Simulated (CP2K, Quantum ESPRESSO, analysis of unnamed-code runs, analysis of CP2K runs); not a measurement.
## Where Cl_i (8-fold void) puts its levels in KCl (Fm-3m) (CP2K)

Question: at which Fermi levels does Cl_i (8-fold void) in KCl (Fm-3m) change its charge? Model: a cell of 64 host atoms with 1 Cl put in.

Program: CP2K 2026.2. Level of theory: CP2K Gaussian and plane waves DFT, PBEsol, SR-DZVP basis, GTH potentials; charged supercells in a uniform background, point-charge correction with alignment at far sites; the defect is named by its starting site, which the atom put in leaves on relaxing, at some charges or all; energies and band edges count from a defect-free reference that was run again at each level. Results are calculated unless marked as measured.

## (1) Starting point

The cell holds 65 atoms: 32 K and 33 Cl. Its edges and angles: a = 12.567 Å, b = 12.567 Å, c = 12.567 Å, α = 90.0°, β = 90.0°, γ = 90.0°. It derives from KCl (space group Fm-3m). Nearest the centre at fractional (0.624, 0.625, 0.125): Cl65 at 0.00 Å, Cl54 at 2.70 Å, Cl55 at 2.72 Å, K50 at 2.72 Å, K49 at 2.72 Å, Cl56 at 2.72 Å, Cl53 at 2.72 Å, K52 at 2.73 Å.

Known beforehand: the electronic dielectric constant, 2.39, and the static one, 5.29, from a response run on this crystal (DFPT, PBEsol, Quantum ESPRESSO) at that run's own cell.

The cell's shortest repeat is 12.6 Å.

The lattice is that of the generated start and is not relaxed at this level, so the cell is under some stress. The defect cells started from host positions that belonged to a slightly different cell and were relaxed from there (far atoms can keep part of that offset, which is not corrected); the defect-free reference was therefore run again, with its atoms relaxed in this cell from the symmetric sites after random displacements of about 0.02 Å, and all energies, band edges, site potentials and the largest displacements by state count from it. The distances above are those of the first positions.

## (2) Band edges

Levels are counted from the valence top, which comes from the defect-free supercell, zone centre alone; the energy of the host comes from the defect-free supercell at the defects' own k-points, so that the host's part of the sampling error cancels.

The reference run again (same program, basis, grids and k-point as the defect cells; input and log not shown here) gives a total energy of -37666.861 eV, 0.001 eV below the mismatched cell, a highest filled level at -0.102 eV and a lowest empty one at 4.912 eV on its own zero.

The gap at this level is 5.01 eV.

Test of the sampling: at the zone centre alone the host's energy lies 5 meV an atom above its value on a dense mesh of the primitive cell, both taken in plane waves, close enough for the relaxations.

## (3) Relaxing each charge state

Each state starts from the atoms near the defect displaced at random, so that no symmetry of the ideal site is imposed. An odd electron count needs spin polarisation, and the total moment is held fixed to keep the state apart from its neighbours in spin. Charge −1 is shown in full.

defect.inp

```
&GLOBAL
  PROJECT defect
  RUN_TYPE GEO_OPT
  PRINT_LEVEL LOW
&END GLOBAL
&FORCE_EVAL
  METHOD QS
  &DFT
    BASIS_SET_FILE_NAME BASIS_MOLOPT
    POTENTIAL_FILE_NAME GTH_POTENTIALS
    CHARGE -1
    &MGRID
      CUTOFF 500
      REL_CUTOFF 45
      NGRIDS 5
    &END MGRID
    &QS
      METHOD GPW
      EPS_DEFAULT 1.0E-10
      EXTRAPOLATION USE_PREV_P
    &END QS
    &SCF
      SCF_GUESS ATOMIC
      EPS_SCF 1.0E-5
      MAX_SCF 150
      ADDED_MOS 16
      CHOLESKY OFF
      EPS_EIGVAL 1.0E-7
      &DIAGONALIZATION ON
        ALGORITHM STANDARD
      &END DIAGONALIZATION
      &MIXING ON
        METHOD BROYDEN_MIXING
        ALPHA 0.4
        BETA 1.5
        NBUFFER 8
      &END MIXING
      &SMEAR ON
        METHOD FERMI_DIRAC
        ELECTRONIC_TEMPERATURE [K] 116.045
      &END SMEAR
    &END SCF
    &XC
      &XC_FUNCTIONAL
        &GGA_X_PBE_SOL
        &END GGA_X_PBE_SOL
        &GGA_C_PBE_SOL
        &END GGA_C_PBE_SOL
      &END XC_FUNCTIONAL
    &END XC
    &PRINT
      &KPOINTS ON
      &END KPOINTS
      &MULLIKEN ON
        &EACH
          QS_SCF 0
          GEO_OPT 0
          CELL_OPT 0
          MD 0
        &END EACH
        ADD_LAST NUMERIC
      &END MULLIKEN
      &MO ON
        ENERGIES T
        OCCUPATION_NUMBERS T
        &EACH
          QS_SCF 0
          GEO_OPT 0
          CELL_OPT 0
          MD 0
        &END EACH
        ADD_LAST NUMERIC
      &END MO
      &E_DENSITY_CUBE ON
        STRIDE 2 2 2
        &EACH
          QS_SCF 0
          GEO_OPT 0
          CELL_OPT 0
          MD 0
        &END EACH
        ADD_LAST NUMERIC
      &END E_DENSITY_CUBE
      &V_HARTREE_CUBE ON
        STRIDE 2 2 2
        &EACH
          QS_SCF 0
          GEO_OPT 0
          CELL_OPT 0
          MD 0
        &END EACH
        ADD_LAST NUMERIC
      &END V_HARTREE_CUBE
    &END PRINT
  &END DFT
  &SUBSYS
    &CELL
      A 12.5674852000 0.0000000000 0.0000000000
      B 0.0000000000 12.5674852000 0.0000000000
      C 0.0000000000 0.0000000000 12.5674852000
      PERIODIC XYZ
    &END CELL
    &COORD
      K   0.0056843250 -0.0080505031 -0.0055915812
      K   0.0097513250 3.1346624969 3.1363574187
      K   3.1323233250 -0.0051585031 3.1539334188
      K   3.1586213250 3.1360724969 -0.0012315812
      Cl  -0.0121556750 -0.0008465031 3.1348794187
      Cl  0.0182153250 3.1334484969 -0.0022535812
      Cl  3.1492623250 -0.0056275031 0.0134564188
      Cl  3.1486873250 3.1374064969 3.1420704188
      K   -0.0068396750 0.0066844969 6.2751234187
      K   0.0187873250 3.1424174969 9.4211894188
      K   3.1399923250 0.0044784969 9.4335014187
      K   3.1448753250 3.1414534969 6.2849264188
      Cl  0.0000253250 0.0018704969 9.4156564188
      Cl  0.0016593250 3.1476154969 6.2793114188
      Cl  3.1330213250 0.0015874969 6.2931414188
      Cl  3.1606083250 3.1441154969 9.4247654188
      K   0.0005783250 6.2802134969 -0.0047705812
      K   -0.0079346750 9.4206274969 3.1465134188
      K   3.1329563250 6.2778814969 3.1320814187
      K   3.1397323250 9.4170134969 0.0131994188
      Cl  -0.0071176750 6.2754674969 3.1387624187
      Cl  -0.0004676750 9.4196994969 0.0010814188
      Cl  3.1345243250 6.2761434969 -0.0085795812
      Cl  3.1331833250 9.4170534969 3.1518664188
      K   -0.0012226750 6.2819434969 6.2826744188
      K   0.0043453250 9.4260874969 9.4200444188
      K   3.1495963250 6.2882954969 9.4141814187
      K   3.1417793250 9.4277574969 6.2913414188
      Cl  0.0079273250 6.2843754969 9.4209204188
      Cl  0.0000803250 9.4243904969 6.2835184187
      Cl  3.1404573250 6.2841384969 6.2724764188
      Cl  3.1443923250 9.4299284969 9.4344964187
      K   6.2878653250 0.0066494969 0.0058054188
      K   6.2834193250 3.1321614969 3.1446484188
      K   9.4092623250 -0.0022255031 3.1353204188
      K   9.4403153250 3.1486074969 -0.0067455812
      Cl  6.2720303250 -0.0107355031 3.1465584188
      Cl  6.3006383250 3.1490734969 0.0029344188
      Cl  9.4267093250 0.0087594969 -0.0081705812
      Cl  9.4264823250 3.1394624969 3.1309974187
      K   6.2708603250 -0.0024345031 6.2917214187
      K   6.3010353250 3.1460154969 9.4238554187
      K   9.4259933250 0.0131474969 9.4114414187
      K   9.4210473250 3.1481424969 6.2750154187
      Cl  6.2834963250 0.0046924969 9.4330764187
      Cl  6.2840153250 3.1400454969 6.2847094188
      Cl  9.4123143250 0.0103784969 6.2732164188
      Cl  9.4414903250 3.1548734969 9.4204244188
      K   6.2861530714 6.3349842959 -0.0130434110
      K   6.3276590475 9.3997255288 3.1669616367
      K   9.4043337487 6.3268956385 3.1472528756
      K   9.4030620403 9.3934299199 0.0225729665
      Cl  6.3204421772 6.2919098716 3.1562489658
      Cl  6.2340229262 9.4367599613 0.0270666139
      Cl  9.4297083585 6.2446720360 -0.0131918014
      Cl  9.4216413844 9.4691653636 3.1427872739
      K   6.2820643250 6.2802664969 6.2775634187
      K   6.2809853250 9.4296804969 9.4425484188
      K   9.4238343250 6.2933944969 9.4229244188
      K   9.4212893250 9.4304294969 6.2897484188
      Cl  6.2842413250 6.2889884969 9.4204084188
      Cl  6.2818723250 9.4189754969 6.2990234188
      Cl  9.4215833250 6.2877974969 6.2842274187
      Cl  9.4227513250 9.4332474969 9.4275584187
      Cl  7.8840711572 7.8552437869 1.6008283833
    &END COORD
    &KIND K
      BASIS_SET DZVP-MOLOPT-SR-GTH-q9
      POTENTIAL GTH-PBE-q9
    &END KIND
    &KIND Cl
      BASIS_SET DZVP-MOLOPT-SR-GTH-q7
      POTENTIAL GTH-PBE-q7
    &END KIND
    &PRINT
      &ATOMIC_COORDINATES ON
      &END ATOMIC_COORDINATES
      &CELL ON
      &END CELL
    &END PRINT
  &END SUBSYS
  &PRINT
    &FORCES ON
    &END FORCES
  &END PRINT
&END FORCE_EVAL
&MOTION
  &GEO_OPT
    OPTIMIZER BFGS
    MAX_ITER 80
    MAX_FORCE [eV*angstrom^-1] 0.04
    RMS_FORCE [eV*angstrom^-1] 0.04
    MAX_DR 5.0E-2
    RMS_DR 3.0E-2
  &END GEO_OPT
  &PRINT
    &TRAJECTORY ON
    &END TRAJECTORY
    &CELL ON
    &END CELL
    &FORCES ON
    &END FORCES
    &RESTART OFF
    &END RESTART
    &RESTART_HISTORY OFF
    &END RESTART_HISTORY
  &END PRINT
&END MOTION
```

Started as:

```
> OMP_NUM_THREADS=1 cp2k.psmp -i defect.inp -o defect.out
```

Numbers of over 12 decimals in the logs are rounded to 6 here.

Log:

```text
CP2K| version string:                                       CP2K version 2026.2
 CP2K| Input file name                                                defect.inp

[...]
GLOBAL| Basis set file name                                        BASIS_MOLOPT
 GLOBAL| Potential file name                                      GTH_POTENTIALS
[...]
GLOBAL| Project name                                                     defect
 GLOBAL| Run type                                                        GEO_OPT
[...]
GLOBAL| Total number of message passing processes                             1
 GLOBAL| Number of threads for this process                                    1
[...]
CELL| Volume [angstrom^3]:                                          1984.929779
 CELL| Vector a [angstrom]:      12.567     0.000     0.000   |a| =    12.567485
 CELL| Vector b [angstrom]:       0.000    12.567     0.000   |b| =    12.567485
 CELL| Vector c [angstrom]:       0.000     0.000    12.567   |c| =    12.567485
 CELL| Angle (b,c), alpha [degree]:                                    90.000000
 CELL| Angle (a,c), beta  [degree]:                                    90.000000
 CELL| Angle (a,b), gamma [degree]:                                    90.000000
 CELL| Numerically orthorhombic:                                             YES
 CELL| Periodicity                                                           XYZ

[...]
TOTAL NUMBERS AND MAXIMUM NUMBERS

  Total number of            - Atomic kinds:                                   2
                             - Atoms:                                         65
[...]
Electronic entropic energy:                                  -0.000000
  Fermi energy:                                                 0.172143

  Total energy:                                             -1399.059070
  Total energy (extrapolated to T->0):                      -1399.059070

 MO| EIGENVALUES AND OCCUPATION NUMBERS
 MO|
 MO|  Index      Eigenvalue [a.u.]        Eigenvalue [eV]             Occupation
 [... lower levels ...]
 MO|    251               0.004400               0.119742               2.000000
 MO|    252               0.004531               0.123298               2.000000
 MO|    253               0.004631               0.126011               2.000000
[...]
MO|    275               0.273907               7.453394               0.000000
 MO|    276               0.274430               7.467629               0.000000
 MO| Sum:                                                             520.000000
 MO| E(Fermi):            0.172143 a.u.          4.684259 eV
 MO| Band gap:            0.135681 a.u.          3.692068 eV

 The electron density is written in Cube    file format to the file:

 defect-ELECTRON_DENSITY-1_5.cube

 !-----------------------------------------------------------------------------!
                     Mulliken Population Analysis

 #  Atom  Element  Kind  Atomic population                           Net charge
       1     K        1          8.472772                              0.527228
       2     K        1          8.472582                              0.527418
       3     K        1          8.472571                              0.527429
[...]
64     Cl       2          7.550699                             -0.550699
      65     Cl       2          7.455905                             -0.455905
 # Total charge                            520.000000                 -1.000000

 !-----------------------------------------------------------------------------!

 ENERGY| Total FORCE_EVAL ( QS ) energy [hartree]          -1399.059070
```

Run time: 15 min. Hardware: 1 thread of Arm Neoverse V2, shared host; peak memory 3.9 GiB.

The steps and moves of this run count from the displaced start.

Step by step:

```
step  energy less that of the first step (eV)
   0                                   0.0000
   1                                  -1.5105
   2                                  -1.9175
   3                                  -2.0080
   4                                  -2.0518
   5                                  -2.0634
```

The atoms that moved most (Å):

| atom | dx | dy | dz | length |
| --- | --- | --- | --- | --- |
| Cl53 | -0.345 | -0.321 | 0.302 | 0.560 |
| Cl56 | 0.313 | 0.285 | 0.321 | 0.531 |
| Cl54 | -0.275 | 0.302 | -0.322 | 0.520 |
| Cl55 | 0.308 | -0.277 | -0.308 | 0.516 |
| K52 | 0.081 | 0.092 | -0.079 | 0.146 |
| K51 | 0.075 | -0.098 | 0.057 | 0.136 |
| K50 | -0.089 | 0.070 | 0.041 | 0.121 |
| K49 | -0.054 | -0.090 | -0.041 | 0.112 |

Neighbours of Cl65 at the end:

```
atom  distance (Å)
 K52         2.812
 K49         2.813
 K51         2.814
 K50         2.817
Cl55         3.263
Cl56         3.265
Cl54         3.265
Cl53         3.272
```

Energies on the run's own zero. States near gap, by row:

```csv
spin,k,band,energy (eV),filled by count
both,0,256,0.1831,1
both,0,257,0.3109,1
both,0,258,1.284,1
both,0,259,1.295,1
both,0,260,1.304,1
both,0,261,4.996,0
both,0,262,6.391,0
both,0,263,6.392,0
both,0,264,6.422,0
```

The states that were run, at the zone centre alone, on 1 thread of Arm Neoverse V2, shared host:

```
charge  moment (μB)        outcome  structures computed  largest displacement of a host atom from its site (Å)  lowest empty less highest filled level (eV)    time
    −1            0      converged                    6                                                   0.56                                         3.69  15 min
     0            1  not converged                    -                                                      -                                            -  47 min
    +1            2  not converged                    -                                                      -                                            -  47 min
    +1            0      converged                   29                                                   0.66                                         1.84   1.6 h
```

Against the host's sites the lattice moves most at charge +1 (0.66 Å); the smallest move among the states is 0.56 Å.

At charge +1 the atom put in ends 1.53 Å from where it was put, so the defect's name tells the start alone.

## (4) Corrections and levels

A charged cell interacts with its images and the background. The point-charge term, screened by the static dielectric constant, takes that out, and the potential far from the defect is aligned with the host's. Chemical potentials: Cl (Cl2 molecule) and K (bcc), run alike.

By state, in eV; the first energy still holds the atoms taken out or put in:

```
charge  moment (μB)  energy over the host, electrons at the valence top  point-charge term  potential shift at far sites  its spread  correction
    −1            0                                            -403.374              0.307                         0.094       0.022       0.214
    +1            0                                            -406.324              0.307                         0.069       0.043       0.377
```

Potentials at atomic sites for charge −1, some of the atoms; distances and the model charge refer to the site on which the defect was built:

| atom | distance from that site (Å) | potential less the host's (eV) | point-charge model (eV) |
| --- | --- | --- | --- |
| K49 | 2.800 | 0.326 | 0.379 |
| Cl55 | 3.275 | 0.609 | 0.245 |
| Cl37 | 5.244 | -0.074 | -0.013 |
| Cl39 | 5.249 | -0.071 | -0.013 |
| Cl62 | 5.263 | -0.074 | -0.013 |
| K60 | 5.271 | 0.144 | -0.014 |
| K44 | 6.844 | -0.035 | -0.104 |
| K43 | 6.855 | -0.032 | -0.104 |
| Cl8 | 6.895 | 0.004 | -0.105 |
| Cl29 | 6.908 | 0.020 | -0.106 |
| Cl16 | 8.156 | -0.050 | -0.150 |

Over the charge states the far sites scatter by a standard deviation of up to 0.04 eV about the model once its mean shift is taken off, which is the uncertainty of the alignment.

Limit set by the element alone; other compounds of these elements are not counted. Chemical potentials from the elements' reference states: Cl 0.00 eV, K -4.10 eV. Formation energy by charge state (Cl-rich; gap 5.01 eV):

```csv
charge,at valence top (eV),at conduction bottom (eV),correction included (eV)
+1,0.05,5.07,0.38
−1,2.84,-2.17,0.21
```

Fermi level (eV), lowest formation energy (eV) and a bar from the least value:
```
     0.00       0.05 ###################
     0.46       0.51 ######################
     0.91       0.96 ##########################
     1.37       1.42 ##############################
     1.82       1.02 ###########################
     2.28       0.56 #######################
     2.74       0.10 ###################
     3.19      -0.35 ###############
     3.65      -0.81 ###########
     4.10      -1.26 ########
     4.56      -1.72 ####
     5.01      -2.17
```

Limit set by the element alone; other compounds of these elements are not counted. Chemical potentials from the elements' reference states: K 0.00 eV, Cl -4.10 eV. Formation energies (K-rich), with the Fermi level at the valence top and at the conduction bottom (gap 5.01 eV):

```csv
charge,at valence top (eV),at conduction bottom (eV),correction included (eV)
+1,4.16,9.17,0.38
−1,6.94,1.93,0.21
```

(Fermi level (eV), lowest formation energy (eV)): (0.00, 4.16), (0.46, 4.61), (0.91, 5.07), (1.37, 5.52), (1.82, 5.12), (2.28, 4.67), (2.74, 4.21), (3.19, 3.75), (3.65, 3.30), (4.10, 2.84), (4.56, 2.39), (5.01, 1.93)

So at this level: (+1/−1) at 1.39 eV (1.48 without the correction), in a gap of 5.01 eV. Charge 0 was not obtained, so a level that spans it is only the mean of those that it hides. At the zone centre alone a defect band is sampled at one point, which in cells of this size can move these levels by tenths of an eV or more.

The charge transition levels (eV, zero at the valence-band top of the host):

```
                    conduction bottom  valence top
Cl_i (8-fold void)               5.01         0.00
```

```
                      level  energy (eV)
Cl_i (8-fold void)  (+1/−1)         1.39
```

## (5) Outcome

```json
{"gap of the host (CP2K, PBEsol)": "5.01 eV", "level (plus 1/minus 1), CP2K, PBEsol, SR-DZVP, Γ": "1.39 eV above the valence top"}
```

In words: At the level trusted most (CP2K, PBEsol, SR-DZVP, Γ) the charge changes at 1.39 eV (+1/−1) above the valence top, in a gap of 5.01 eV. Charge 0 was not obtained at that level, so a level that spans it is only the mean of the two that it hides, and no sign that this charge is unstable. Of the charges placed (−1 and +1), the lowest changes at 1.39 eV (+1/−1) above the valence top, in a gap of 5.01 eV. Run too, but set aside: CP2K, HSE06, UZH-DZVP, ADMM, Γ (with potassium this set-up gives total energies about 60 eV a K atom above the first level, unlike all other elements run alike, and the cause was not found). CP2K warns that the screened exchange reaches further than half the cell and that total energies may suffer; neither this nor the small auxiliary basis was tested against a larger cell or plane waves, so the hybrid's gap and levels are rough. Not obtained: charge 0 with moment 1 μB (not converged) and charge +1 with moment 2 μB (not converged). The formation energy turns negative for some Fermi levels (Cl-rich), which would push the Fermi level away from there. Only the charges −1 and +1 were placed; others may be stable too. Keep in mind: sampling at the zone centre alone can move energies of charged and open-shell states by tenths of an eV or more in cells of this size; PBEsol makes the gap too small and tends to spread out bound carriers; where a gas molecule sets a chemical potential or the host's formation energy, its binding is uncorrected.

[Logs are printed without paths, hosts, clocks, repeated set-up lines and the standing remarks that a program may print on its own settings, such as how far it seeks lower states.]

[Hosts, paths, dates, database ids (printed as entryN), source tags and the programs' standing remarks are cut or masked in the printed files.]

[For some hosts the program warned that the k-mesh of the response run may be too coarse for force constants and the static dielectric constant; such warnings are not shown here.]

[Charge tables in the logs are Mulliken or Hirshfeld populations, whose sizes and signs can differ; where basis functions stand at a vacancy, SIESTA counts their charge against the missing atom's valence.]

[In relaxation paths of CP2K, step 0 can be the structure after the first move, since the trajectory file begins there, and the last row can be the final structure solved once more.]

[This study's Quantum ESPRESSO runs used version 7.5.]
